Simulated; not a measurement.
# Al2O3: deformation potentials from strained cells

Aim: how do the band edges of Al2O3 move and split under small strains? The cell was relaxed beforehand at this level; its volume lies 1.1 % over that of the starting entry.

Main program and level: unnamed code; DFT PBEsol, scalar-relativistic, plane waves, PAW; PAW set soft_1.

## 1. Set-up

It takes space group R-3 (No. 148, trigonal). Conventional cell: a = 4.814 Å, b = 4.814 Å, c = 13.444 Å, α = 90.00°, β = 90.00°, γ = 120.00°. Al has 6 O at 1.92 Å nearest. Nearest to Al lie 6 O at 1.92 Å. Al has 6 O at 1.84 to 2.01 Å nearest. Nearest to O lie 4 Al at 1.84 to 2.01 Å. Farther neighbours and most contacts between anions are not listed.

Structure file:

```cif
data_structure
_symmetry_space_group_name_H-M 'R-3:H'
_symmetry_Int_Tables_number 148
_cell_length_a 4.8136
_cell_length_b 4.8136
_cell_length_c 13.4436
_cell_angle_alpha 90.000
_cell_angle_beta 90.000
_cell_angle_gamma 120.000
_cell_volume 269.77
loop_
_atom_site_label
_atom_site_type_symbol
_atom_site_symmetry_multiplicity
_atom_site_Wyckoff_symbol
_atom_site_fract_x
_atom_site_fract_y
_atom_site_fract_z
_atom_site_occupancy
Al1 Al 3 a 0.00000 0.00000 0.00000 1
Al2 Al 3 b 0.33333 0.66667 0.16667 1
Al3 Al 6 c 0.00000 0.00000 0.30678 1
O1 O 18 f 0.02083 0.65405 0.25837 1
```

## 2. Tight relaxation

The runs that follow take small differences, which need a base closer to rest than an ordinary relaxation gives.

Contents of input.yaml:

```yaml
crystal:
  lattice:
    - [2.4068207671, 1.3895786178, 4.4811969221]
    - [-2.4068207671, 1.3895786178, 4.4811969221]
    - [0.0, -2.7791572355, 4.4811969221]
  atoms:
    - { symbol: Al, position: [0.0, 0.0, 0.0] }
    - { symbol: Al, position: [0.5, 0.5, 0.5] }
    - { symbol: Al, position: [0.6932158034, 0.6932158034, 0.6932158034] }
    - { symbol: Al, position: [0.3067841966, 0.3067841966, 0.3067841966] }
    - { symbol: O, position: [0.3956810113, 0.108403733, 0.7208035715] }
    - { symbol: O, position: [0.891596267, 0.2791964285, 0.6043189887] }
    - { symbol: O, position: [0.2791964285, 0.6043189887, 0.891596267] }
    - { symbol: O, position: [0.7208035715, 0.3956810113, 0.108403733] }
    - { symbol: O, position: [0.108403733, 0.7208035715, 0.3956810113] }
    - { symbol: O, position: [0.6043189887, 0.891596267, 0.2791964285] }
kpoints:
  mp_grid: { grid: [6, 6, 6] }
hamiltonian:
  xc: pbesol
  pseudopotentials: { kind: paw, paw: { folder: soft_1 }, xc_functional: pbe }
scf:
  occupations: { method: fixed }
output:
  forces: true
  stress: true
  eigenvalues: true
basis:
  ecutwfc: 600.0
relax:
  adjacent_minimum: "off"
  f_tol: 0.001
  max_steps: 60
  cell: { stress_tol: 0.01 }
```

Started as:

```
$ dft run input.yaml --threads 8 --pin off --max-ram 16384MiB --backend cpu --events-out ev --progress --plain --runs-dir out
```

Numbers of over 12 decimals in the logs are rounded to 6 here.

What it wrote:

```text
Engine: dft, aarch64-unknown-linux-gnu
Pseudopotentials: kind: paw
Pseudopotential: Al, paw, valence charge 3, recommended cutoff 420 eV (normal), soft_1/Al.paw
Pseudopotential: O, paw, valence charge 6, recommended cutoff 420 eV (normal), soft_1/O.paw
Functional definition: PBEsol
  exchange = pbesol_x
  correlation = pbesol_c
Crystal: 10 atoms, lattice volume = 89.923 Å³
[...]
- { symbol: Al, position: [0.693215, 0.693215, 0.693215] }
    - { symbol: Al, position: [0.306785, 0.306785, 0.306785] }
    - { symbol: O, position: [0.395679, 0.108405, 0.720795] }
    - { symbol: O, position: [0.891595, 0.279205, 0.604321] }
    - { symbol: O, position: [0.279205, 0.604321, 0.891595] }
    - { symbol: O, position: [0.720795, 0.395679, 0.108405] }
    - { symbol: O, position: [0.108405, 0.720795, 0.395679] }
    - { symbol: O, position: [0.604321, 0.891595, 0.279205] }
[key lines of the parts left out:]
SCF converged after 5 iterations
Free energy (F): -5478.195666 eV
Fermi energy:    6.705682 eV
P = ⅓ Tr σ = 0.0015 GPa (0.015 kbar)
```

Wall time 5 s (8 threads of Arm Neoverse V1, shared host); peak memory 0.68 GiB; 37 s of CPU time.

Little changed from the start: no atom moved by 0.005 Å and no cell edge by 0.1 %.

This step gave:

```yaml
free_energy: -5478.1957 eV
pressure: 0.001542 GPa
energy_per_atom: -547.8196 eV
volume_per_atom: 8.993 Å³/atom
vbm_k: 0.1667, 0.1667, 0.1667
cbm_k: 0, 0, 0
gap_on_the_ground_state_mesh: 5.833 eV
direct_gap_on_the_ground_state_mesh: 5.849 eV
```

## 3. Effective masses

The curvature is taken from levels at small steps around each extremum, in 13 directions and at two step lengths.

Contents of input.yaml:

```yaml
crystal:
  lattice:
    - [2.4068044149, 1.3895691769, 4.4813693191]
    - [-2.4068044149, 1.3895691769, 4.4813693191]
    - [0.0, -2.7791383537, 4.4813693191]
  atoms:
    - { symbol: Al, position: [0.0, 0.0, 0.0] }
    - { symbol: Al, position: [0.5, 0.5, 0.5] }
    - { symbol: Al, position: [0.6932147288, 0.6932147288, 0.6932147288] }
    - { symbol: Al, position: [0.3067852712, 0.3067852712, 0.3067852712] }
    - { symbol: O, position: [0.3956792142, 0.1084046928, 0.7207951979] }
    - { symbol: O, position: [0.8915953072, 0.2792048021, 0.6043207858] }
    - { symbol: O, position: [0.2792048021, 0.6043207858, 0.8915953072] }
    - { symbol: O, position: [0.7207951979, 0.3956792142, 0.1084046928] }
    - { symbol: O, position: [0.1084046928, 0.7207951979, 0.3956792142] }
    - { symbol: O, position: [0.6043207858, 0.8915953072, 0.2792048021] }
kpoints:
  mp_grid: { grid: [6, 6, 6] }
hamiltonian:
  xc: pbesol
  pseudopotentials: { kind: paw, paw: { folder: soft_1 }, xc_functional: pbe }
scf:
  occupations: { method: gaussian, width: 0.01 }
  n_extra_bands: 16
output:
  eigenvalues: true
  eigenstates:
    kpoints:
      - [0.0, 0.0, 0.0]
      - [0.003064439, -0.003064439, 0.0]
      - [0.001769254, 0.001769254, -0.003538509]
      - [0.005705857, 0.005705857, 0.005705857]
      - [0.003417937, -0.000915833, -0.002502104]
      - [0.000915833, -0.003417937, 0.002502104]
      - [0.006201535, 0.001867765, 0.00403465]
      - [-0.001867765, -0.006201535, -0.00403465]
      [... 98 more points cut here ...]
basis:
  ecutwfc: 600.0
checkpoint:
  read: start.run
  write: ck
  compress: false
  write_wavefunctions: false
  write_every: 100000
```

What it wrote:

```text
Warning: checkpoint.read: basis.xc_grid differs: saved 2, current 1 (points along each axis for each point of the dense box; where the key is left out runs that use forces, runs that use the stress, dielectric runs by a finite field, finite-displacement phonons, runs of phonons.displacement_patterns under a GGA or a meta-GGA, phonons by method: dfpt, dielectric runs by the response, runs on support functions, runs on [...]
[...]
--- Band table (eV; the first three rows and the last of 40) ---
  k-point 0: bands = [... 20 lower, 5.9492, 6.6532, 6.6900, 6.6900, 12.5389, 15.4939, 17.3890, 18.1819, ... 12 higher]
  k-point 1: bands = [... 20 lower, 5.8181, 6.3703, 6.6414, 6.6826, 13.1516, 15.9081, 16.8589, 17.6760, ... 12 higher]
  k-point 2: bands = [... 20 lower, 5.8385, 6.0828, 6.5275, 6.5740, 14.4244, 16.2098, 16.4101, 16.8315, ... 12 higher]
  k-point 39: bands = [... 20 lower, 5.9166, 5.9166, 6.6416, 6.6416, 14.7716, 14.8677, 17.0728, 18.0521, ... 12 higher]
[key lines of the parts left out:]
SCF converged after 2 iterations
Free energy (F): -5478.195697 eV
Fermi energy:    9.622316 eV
```

Wall time 4.7 s (8 threads); peak memory 0.68 GiB; 35 s of CPU time.

This step gave:

- gap: 5.819 eV
- least direct gap at the extrema: 5.849 eV

Principal masses from central differences at 0.008 and 0.03 1/Å; none where several bands meet, where no mass tensor could be fitted or where the gap at the point is too small for a parabola. Band extrema:

| band | point | k1 | k2 | k3 | valleys in the zone | degeneracy | E - E_VBM (eV) | direct gap there (eV) | m1 (m_e) | m2 (m_e) | m3 (m_e) | DOS mass of one valley (m_e) | conductivity mass (m_e) | non-parabolicity (1/eV) |
| --- | --- | --- | --- | --- | --- | --- | --- | --- | --- | --- | --- | --- | --- | --- |
| conduction | Γ | 0 | 0 | 0 | 1 | 1 | 5.819 | 5.849 | 0.376 | 0.376 | 0.41 | 0.387 | 0.387 | - |
| valence | (0.11,0.21,0.17) | 0.109 | 0.2098 | 0.1687 | 6 | 1 | 0 | 6.406 | 0.887 | 3.23 | 6 | 2.58 | 1.87 | - |

The refined gap is 5.819 eV, 14 meV under the value on the ground-state mesh, which misses an extremum.

## 4. Strained cell: uniform, +0.5 %

Uniform scaling of the cell gives the volume potentials and the stiffness against it.

The cell differs from the one that the last finished run ended in (a 5.273 → 5.300 Å, b 5.273 → 5.300 Å, c 5.273 → 5.300 Å).

Contents of input.yaml:

```yaml
crystal:
  lattice:
    - [2.418838437, 1.3965170227, 4.5037761657]
    - [-2.418838437, 1.3965170227, 4.5037761657]
    - [0.0, -2.7930340454, 4.5037761657]
  atoms:
    - { symbol: Al, position: [0.0, 0.0, 0.0] }
    - { symbol: Al, position: [0.5, 0.5, 0.5] }
    - { symbol: Al, position: [0.6932147288, 0.6932147288, 0.6932147288] }
    - { symbol: Al, position: [0.3067852712, 0.3067852712, 0.3067852712] }
    - { symbol: O, position: [0.3956792142, 0.1084046928, 0.7207951979] }
    - { symbol: O, position: [0.8915953072, 0.2792048021, 0.6043207858] }
    - { symbol: O, position: [0.2792048021, 0.6043207858, 0.8915953072] }
    - { symbol: O, position: [0.7207951979, 0.3956792142, 0.1084046928] }
    - { symbol: O, position: [0.1084046928, 0.7207951979, 0.3956792142] }
    - { symbol: O, position: [0.6043207858, 0.8915953072, 0.2792048021] }
kpoints:
  mp_grid: { grid: [6, 6, 6] }
hamiltonian:
  xc: pbesol
  pseudopotentials: { kind: paw, paw: { folder: soft_1 }, xc_functional: pbe }
scf:
  occupations: { method: gaussian, width: 0.01 }
  n_extra_bands: 10
output:
  forces: true
  stress: true
  eigenvalues: true
  eigenstates:
    kpoints:
      - [0.0, 0.0, 0.0]
      - [-0.108999179, -0.209787895, -0.168737851]
      - [-0.168737851, -0.108999179, -0.209787895]
      - [-0.209787895, -0.168737851, -0.108999179]
  write_potential: true
  volumetric_format: npy
basis:
  ecutwfc: 600.0
relax:
  adjacent_minimum: "off"
  f_tol: 0.002
  max_steps: 30
```

What it wrote:

```text
[...]
- { symbol: Al, position: [0.692967, 0.692967, 0.692967] }
    - { symbol: Al, position: [0.307033, 0.307033, 0.307033] }
    - { symbol: O, position: [0.395742, 0.108314, 0.719825] }
    - { symbol: O, position: [0.891686, 0.280175, 0.604258] }
    - { symbol: O, position: [0.280175, 0.604258, 0.891686] }
    - { symbol: O, position: [0.719825, 0.395742, 0.108314] }
    - { symbol: O, position: [0.108314, 0.719825, 0.395742] }
    - { symbol: O, position: [0.604258, 0.891686, 0.280175] }
[key lines of the parts left out:]
SCF converged after 2 iterations
Free energy (F): -5478.183219 eV
Fermi energy:    9.359615 eV
P = ⅓ Tr σ = -2.9082 GPa (-29.082 kbar)
```

Wall time 11 s (8 threads); peak memory 0.68 GiB; 78 s of CPU time.

Step by step:

| step | energy less that of the first step (eV) | largest force component (eV/Å) |
| --- | --- | --- |
| 1 | 0.0000 | 0.0937 |
| 2 | -0.0012 | 0.0375 |
| 3 | -0.0015 | 0.0328 |
| 4 | -0.0016 | 0.0132 |
| 5 | -0.0016 | 0.0090 |
| 6 | -0.0016 | 0.0001 |
| 7 | -0.0016 | 0.0001 |

The run keeps the 6 symmetry operations that it works with, so distortions that break them were not tested.

Final coordinates:

```cif
data_structure
_symmetry_space_group_name_H-M 'P 1'
_symmetry_Int_Tables_number 1
_cell_length_a 5.2995
_cell_length_b 5.2995
_cell_length_c 5.2995
_cell_angle_alpha 54.313
_cell_angle_beta 54.313
_cell_angle_gamma 54.313
_cell_volume 91.28
loop_
_atom_site_label
_atom_site_type_symbol
_atom_site_fract_x
_atom_site_fract_y
_atom_site_fract_z
_atom_site_occupancy
Al1 Al 0.00000 0.00000 0.00000 1
Al2 Al 0.50000 0.50000 0.50000 1
Al3 Al 0.69297 0.69297 0.69297 1
Al4 Al 0.30703 0.30703 0.30703 1
O5 O 0.39574 0.10831 0.71983 1
O6 O 0.89169 0.28017 0.60426 1
O7 O 0.28017 0.60426 0.89169 1
O8 O 0.71983 0.39574 0.10831 1
O9 O 0.10831 0.71983 0.39574 1
O10 O 0.60426 0.89169 0.28017 1
```

From the run's Fermi level; bands 1 to 24 are filled. Levels at the listed points:

| k1 | k2 | k3 | band 22 (eV) | band 23 (eV) | band 24 (eV) | band 25 (eV) | band 26 (eV) | band 27 (eV) |
| --- | --- | --- | --- | --- | --- | --- | --- | --- |
| 0 | 0 | 0 | -2.893 | -2.854 | -2.854 | 2.837 | 5.85 | 7.686 |
| -0.109 | -0.2098 | -0.1687 | -3.302 | -2.936 | -2.823 | 3.425 | 5.937 | 7.45 |
| -0.1687 | -0.109 | -0.2098 | -3.302 | -2.936 | -2.823 | 3.425 | 5.937 | 7.45 |
| -0.2098 | -0.1687 | -0.109 | -3.302 | -2.936 | -2.823 | 3.425 | 5.937 | 7.45 |

The pressure is -2.91 GPa.

From the first step to the last the energy fell by 0.002 eV, and the largest move was 0.005 Å (O5 and 5 other atoms alike).

## 5. Strained cell: uniform, -0.5 %

The same strain reversed: the difference of the two runs gives the linear term.

The cell differs from the one that the last finished run ended in (a 5.300 → 5.247 Å, b 5.300 → 5.247 Å, c 5.300 → 5.247 Å).

input.yaml, as its differences from that of step 4:

```diff
@@ -2,5 +2,5 @@
   lattice:
-    - [2.418838437, 1.3965170227, 4.5037761657]
-    - [-2.418838437, 1.3965170227, 4.5037761657]
-    - [0.0, -2.7930340454, 4.5037761657]
+    - [2.3947703929, 1.382621331, 4.4589624725]
+    - [-2.3947703929, 1.382621331, 4.4589624725]
+    - [0.0, -2.7652426619, 4.4589624725]
   atoms:
```

What it wrote:

```text
[...]
Crystal: 10 atoms, lattice volume = 88.583 Å³
Basis set: ecut = 600 eV, 2975 PW (Γ), exchange–correlation on 90×90×90 points (8 copies of the dense FFT grid, shifted against one another)
Bands: 34, of which v1, the nominal top of the filled ones, is band 24 counted from 1 (23 counted from 0)
Symmetry: 6 space group operations
[...]
- { symbol: Al, position: [0.693426, 0.693426, 0.693426] }
    - { symbol: Al, position: [0.306574, 0.306574, 0.306574] }
    - { symbol: O, position: [0.395614, 0.108485, 0.721760] }
    - { symbol: O, position: [0.891515, 0.278240, 0.604386] }
    - { symbol: O, position: [0.278240, 0.604386, 0.891515] }
    - { symbol: O, position: [0.721760, 0.395614, 0.108485] }
    - { symbol: O, position: [0.108485, 0.721760, 0.395614] }
    - { symbol: O, position: [0.604386, 0.891515, 0.278240] }
[key lines of the parts left out:]
SCF converged after 4 iterations
Free energy (F): -5478.182760 eV
Fermi energy:    9.889755 eV
P = ⅓ Tr σ = 3.1164 GPa (31.164 kbar)
```

Wall time 9.5 s (8 threads); peak memory 0.67 GiB.

Relaxation path:

| step | energy less that of the first step (eV) | largest force component (eV/Å) |
| --- | --- | --- |
| 1 | 0.0000 | 0.0967 |
| 2 | -0.0012 | 0.0368 |
| 3 | -0.0015 | 0.0309 |
| 4 | -0.0016 | 0.0064 |
| 5 | -0.0016 | 0.0064 |
| 6 | -0.0016 | 0.0000 |

The run keeps the 6 symmetry operations that it works with, so distortions that break them were not tested.

Final coordinates:

```xyz
10
Lattice="2.3948 1.3826 4.4590 -2.3948 1.3826 4.4590 0.0000 -2.7652 4.4590" Properties=species:S:1:pos:R:3 pbc="T T T"
Al    0.0000    0.0000    0.0000
Al    0.0000    0.0000    6.6884
Al    0.0000    0.0000    9.2759
Al    0.0000    0.0000    4.1010
O     0.6876   -1.2989    5.4661
O     1.4687   -0.0539    7.9108
O    -0.7810   -1.2449    7.9108
O     0.7810    1.2449    5.4661
O    -1.4687    0.0539    5.4661
O    -0.6876    1.2989    7.9108
```

From the run's Fermi level; bands 1 to 24 are filled. Levels at the listed points:

| k1 | k2 | k3 | band 22 (eV) | band 23 (eV) | band 24 (eV) | band 25 (eV) | band 26 (eV) | band 27 (eV) |
| --- | --- | --- | --- | --- | --- | --- | --- | --- |
| 0 | 0 | 0 | -3.047 | -3.012 | -3.012 | 2.998 | 5.893 | 7.848 |
| -0.109 | -0.2098 | -0.1687 | -3.475 | -3.1 | -2.984 | 3.582 | 5.99 | 7.588 |
| -0.1687 | -0.109 | -0.2098 | -3.475 | -3.1 | -2.984 | 3.582 | 5.99 | 7.588 |
| -0.2098 | -0.1687 | -0.109 | -3.475 | -3.1 | -2.984 | 3.582 | 5.99 | 7.588 |

The pressure is 3.12 GPa.

First to last step the energy falls by 0.002 eV; the largest move, 0.005 Å, is that of O7 and 5 other atoms alike.

## 6. Strained cell: along x, +0.5 %

A stretch along x gives the potentials and stresses for that axis.

The cell differs from the one that the last finished run ended in (a 5.247 → 5.279 Å, b 5.247 → 5.279 Å, c 5.247 → 5.273 Å, γ 54.3 → 54.5°).

input.yaml, as its differences from that of step 5:

```diff
@@ -2,5 +2,5 @@
   lattice:
-    - [2.3947703929, 1.382621331, 4.4589624725]
-    - [-2.3947703929, 1.382621331, 4.4589624725]
-    - [0.0, -2.7652426619, 4.4589624725]
+    - [2.418838437, 1.3895691769, 4.4813693191]
+    - [-2.418838437, 1.3895691769, 4.4813693191]
+    - [0.0, -2.7791383537, 4.4813693191]
   atoms:
```

What it wrote:

```text
[...]
Crystal: 10 atoms, lattice volume = 90.375 Å³
Basis set: ecut = 600 eV, 3011 PW (Γ), exchange–correlation on 90×90×90 points (8 copies of the dense FFT grid, shifted against one another)
Bands: 34, of which v1, the nominal top of the filled ones, is band 24 counted from 1 (23 counted from 0)
Symmetry: 2 space group operations
[...]
- { symbol: Al, position: [0.693114, 0.693572, 0.693199] }
    - { symbol: Al, position: [0.306886, 0.306428, 0.306801] }
    - { symbol: O, position: [0.395487, 0.108328, 0.720568] }
    - { symbol: O, position: [0.891401, 0.279480, 0.604257] }
    - { symbol: O, position: [0.279656, 0.604078, 0.891563] }
    - { symbol: O, position: [0.720344, 0.395922, 0.108437] }
    - { symbol: O, position: [0.108599, 0.720520, 0.395743] }
    - { symbol: O, position: [0.604513, 0.891672, 0.279432] }
[key lines of the parts left out:]
SCF converged after 5 iterations
Free energy (F): -5478.192490 eV
Fermi energy:    9.533736 eV
P = ⅓ Tr σ = -1.0787 GPa (-10.787 kbar)
```

Wall time 17 s (8 threads); peak memory 0.88 GiB.

Hardly anything moved in the relaxation; the energy changed by under 0.2 meV an atom.

From the run's Fermi level; bands 1 to 24 are filled. Levels at the listed points:

| k1 | k2 | k3 | band 22 (eV) | band 23 (eV) | band 24 (eV) | band 25 (eV) | band 26 (eV) | band 27 (eV) |
| --- | --- | --- | --- | --- | --- | --- | --- | --- |
| 0 | 0 | 0 | -2.935 | -2.909 | -2.899 | 2.884 | 5.848 | 7.741 |
| -0.109 | -0.2098 | -0.1687 | -3.341 | -3.001 | -2.87 | 3.471 | 5.939 | 7.504 |
| -0.1687 | -0.109 | -0.2098 | -3.354 | -2.978 | -2.88 | 3.471 | 5.939 | 7.498 |
| -0.2098 | -0.1687 | -0.109 | -3.345 | -2.987 | -2.878 | 3.471 | 5.938 | 7.505 |

## 7. Strained cell: along x, -0.5 %

The same strain reversed: the difference of the two runs gives the linear term.

The cell differs from the one that the last finished run ended in (a 5.279 → 5.268 Å, b 5.279 → 5.268 Å, γ 54.5 → 54.1°).

input.yaml, as its differences from that of step 6:

```diff
@@ -2,4 +2,4 @@
   lattice:
-    - [2.418838437, 1.3895691769, 4.4813693191]
-    - [-2.418838437, 1.3895691769, 4.4813693191]
+    - [2.3947703929, 1.3895691769, 4.4813693191]
+    - [-2.3947703929, 1.3895691769, 4.4813693191]
     - [0.0, -2.7791383537, 4.4813693191]
```

What it wrote:

```text
[...]
Crystal: 10 atoms, lattice volume = 89.476 Å³
Basis set: ecut = 600 eV, 2987 PW (Γ), exchange–correlation on 90×90×90 points (8 copies of the dense FFT grid, shifted against one another)
Bands: 34, of which v1, the nominal top of the filled ones, is band 24 counted from 1 (23 counted from 0)
Symmetry: 2 space group operations
[...]
- { symbol: Al, position: [0.693302, 0.692841, 0.693218] }
    - { symbol: Al, position: [0.306698, 0.307159, 0.306782] }
    - { symbol: O, position: [0.395846, 0.108495, 0.721018] }
    - { symbol: O, position: [0.891832, 0.278893, 0.604386] }
    - { symbol: O, position: [0.278795, 0.604519, 0.891630] }
    - { symbol: O, position: [0.721205, 0.395481, 0.108370] }
    - { symbol: O, position: [0.108168, 0.721107, 0.395614] }
    - { symbol: O, position: [0.604154, 0.891505, 0.278982] }
[key lines of the parts left out:]
SCF converged after 5 iterations
Free energy (F): -5478.192415 eV
Fermi energy:    9.718638 eV
P = ⅓ Tr σ = 1.1192 GPa (11.192 kbar)
```

Elapsed: 17 s, on 8 threads; peak memory 0.87 GiB.

Hardly anything moved in the relaxation; the energy changed by under 0.2 meV an atom.

From the run's Fermi level; bands 1 to 24 are filled. Levels at the listed points:

| k1 | k2 | k3 | band 22 (eV) | band 23 (eV) | band 24 (eV) | band 25 (eV) | band 26 (eV) | band 27 (eV) |
| --- | --- | --- | --- | --- | --- | --- | --- | --- |
| 0 | 0 | 0 | -3.022 | -2.97 | -2.953 | 2.942 | 5.888 | 7.786 |
| -0.109 | -0.2098 | -0.1687 | -3.441 | -3.04 | -2.943 | 3.528 | 5.981 | 7.527 |
| -0.1687 | -0.109 | -0.2098 | -3.429 | -3.063 | -2.932 | 3.528 | 5.981 | 7.533 |
| -0.2098 | -0.1687 | -0.109 | -3.438 | -3.055 | -2.933 | 3.528 | 5.982 | 7.526 |

(Continued in part 2 of 2.)

[Launcher and loader lines and one remark on files are left out of these logs.]

[Logs are printed without paths, hosts, clocks, repeated set-up lines and the standing remarks that a program may print on its own settings, such as how far it seeks lower states.]

[Hosts, paths, dates, database ids (printed as entryN), source tags and the programs' standing remarks are cut or masked in the printed files.]
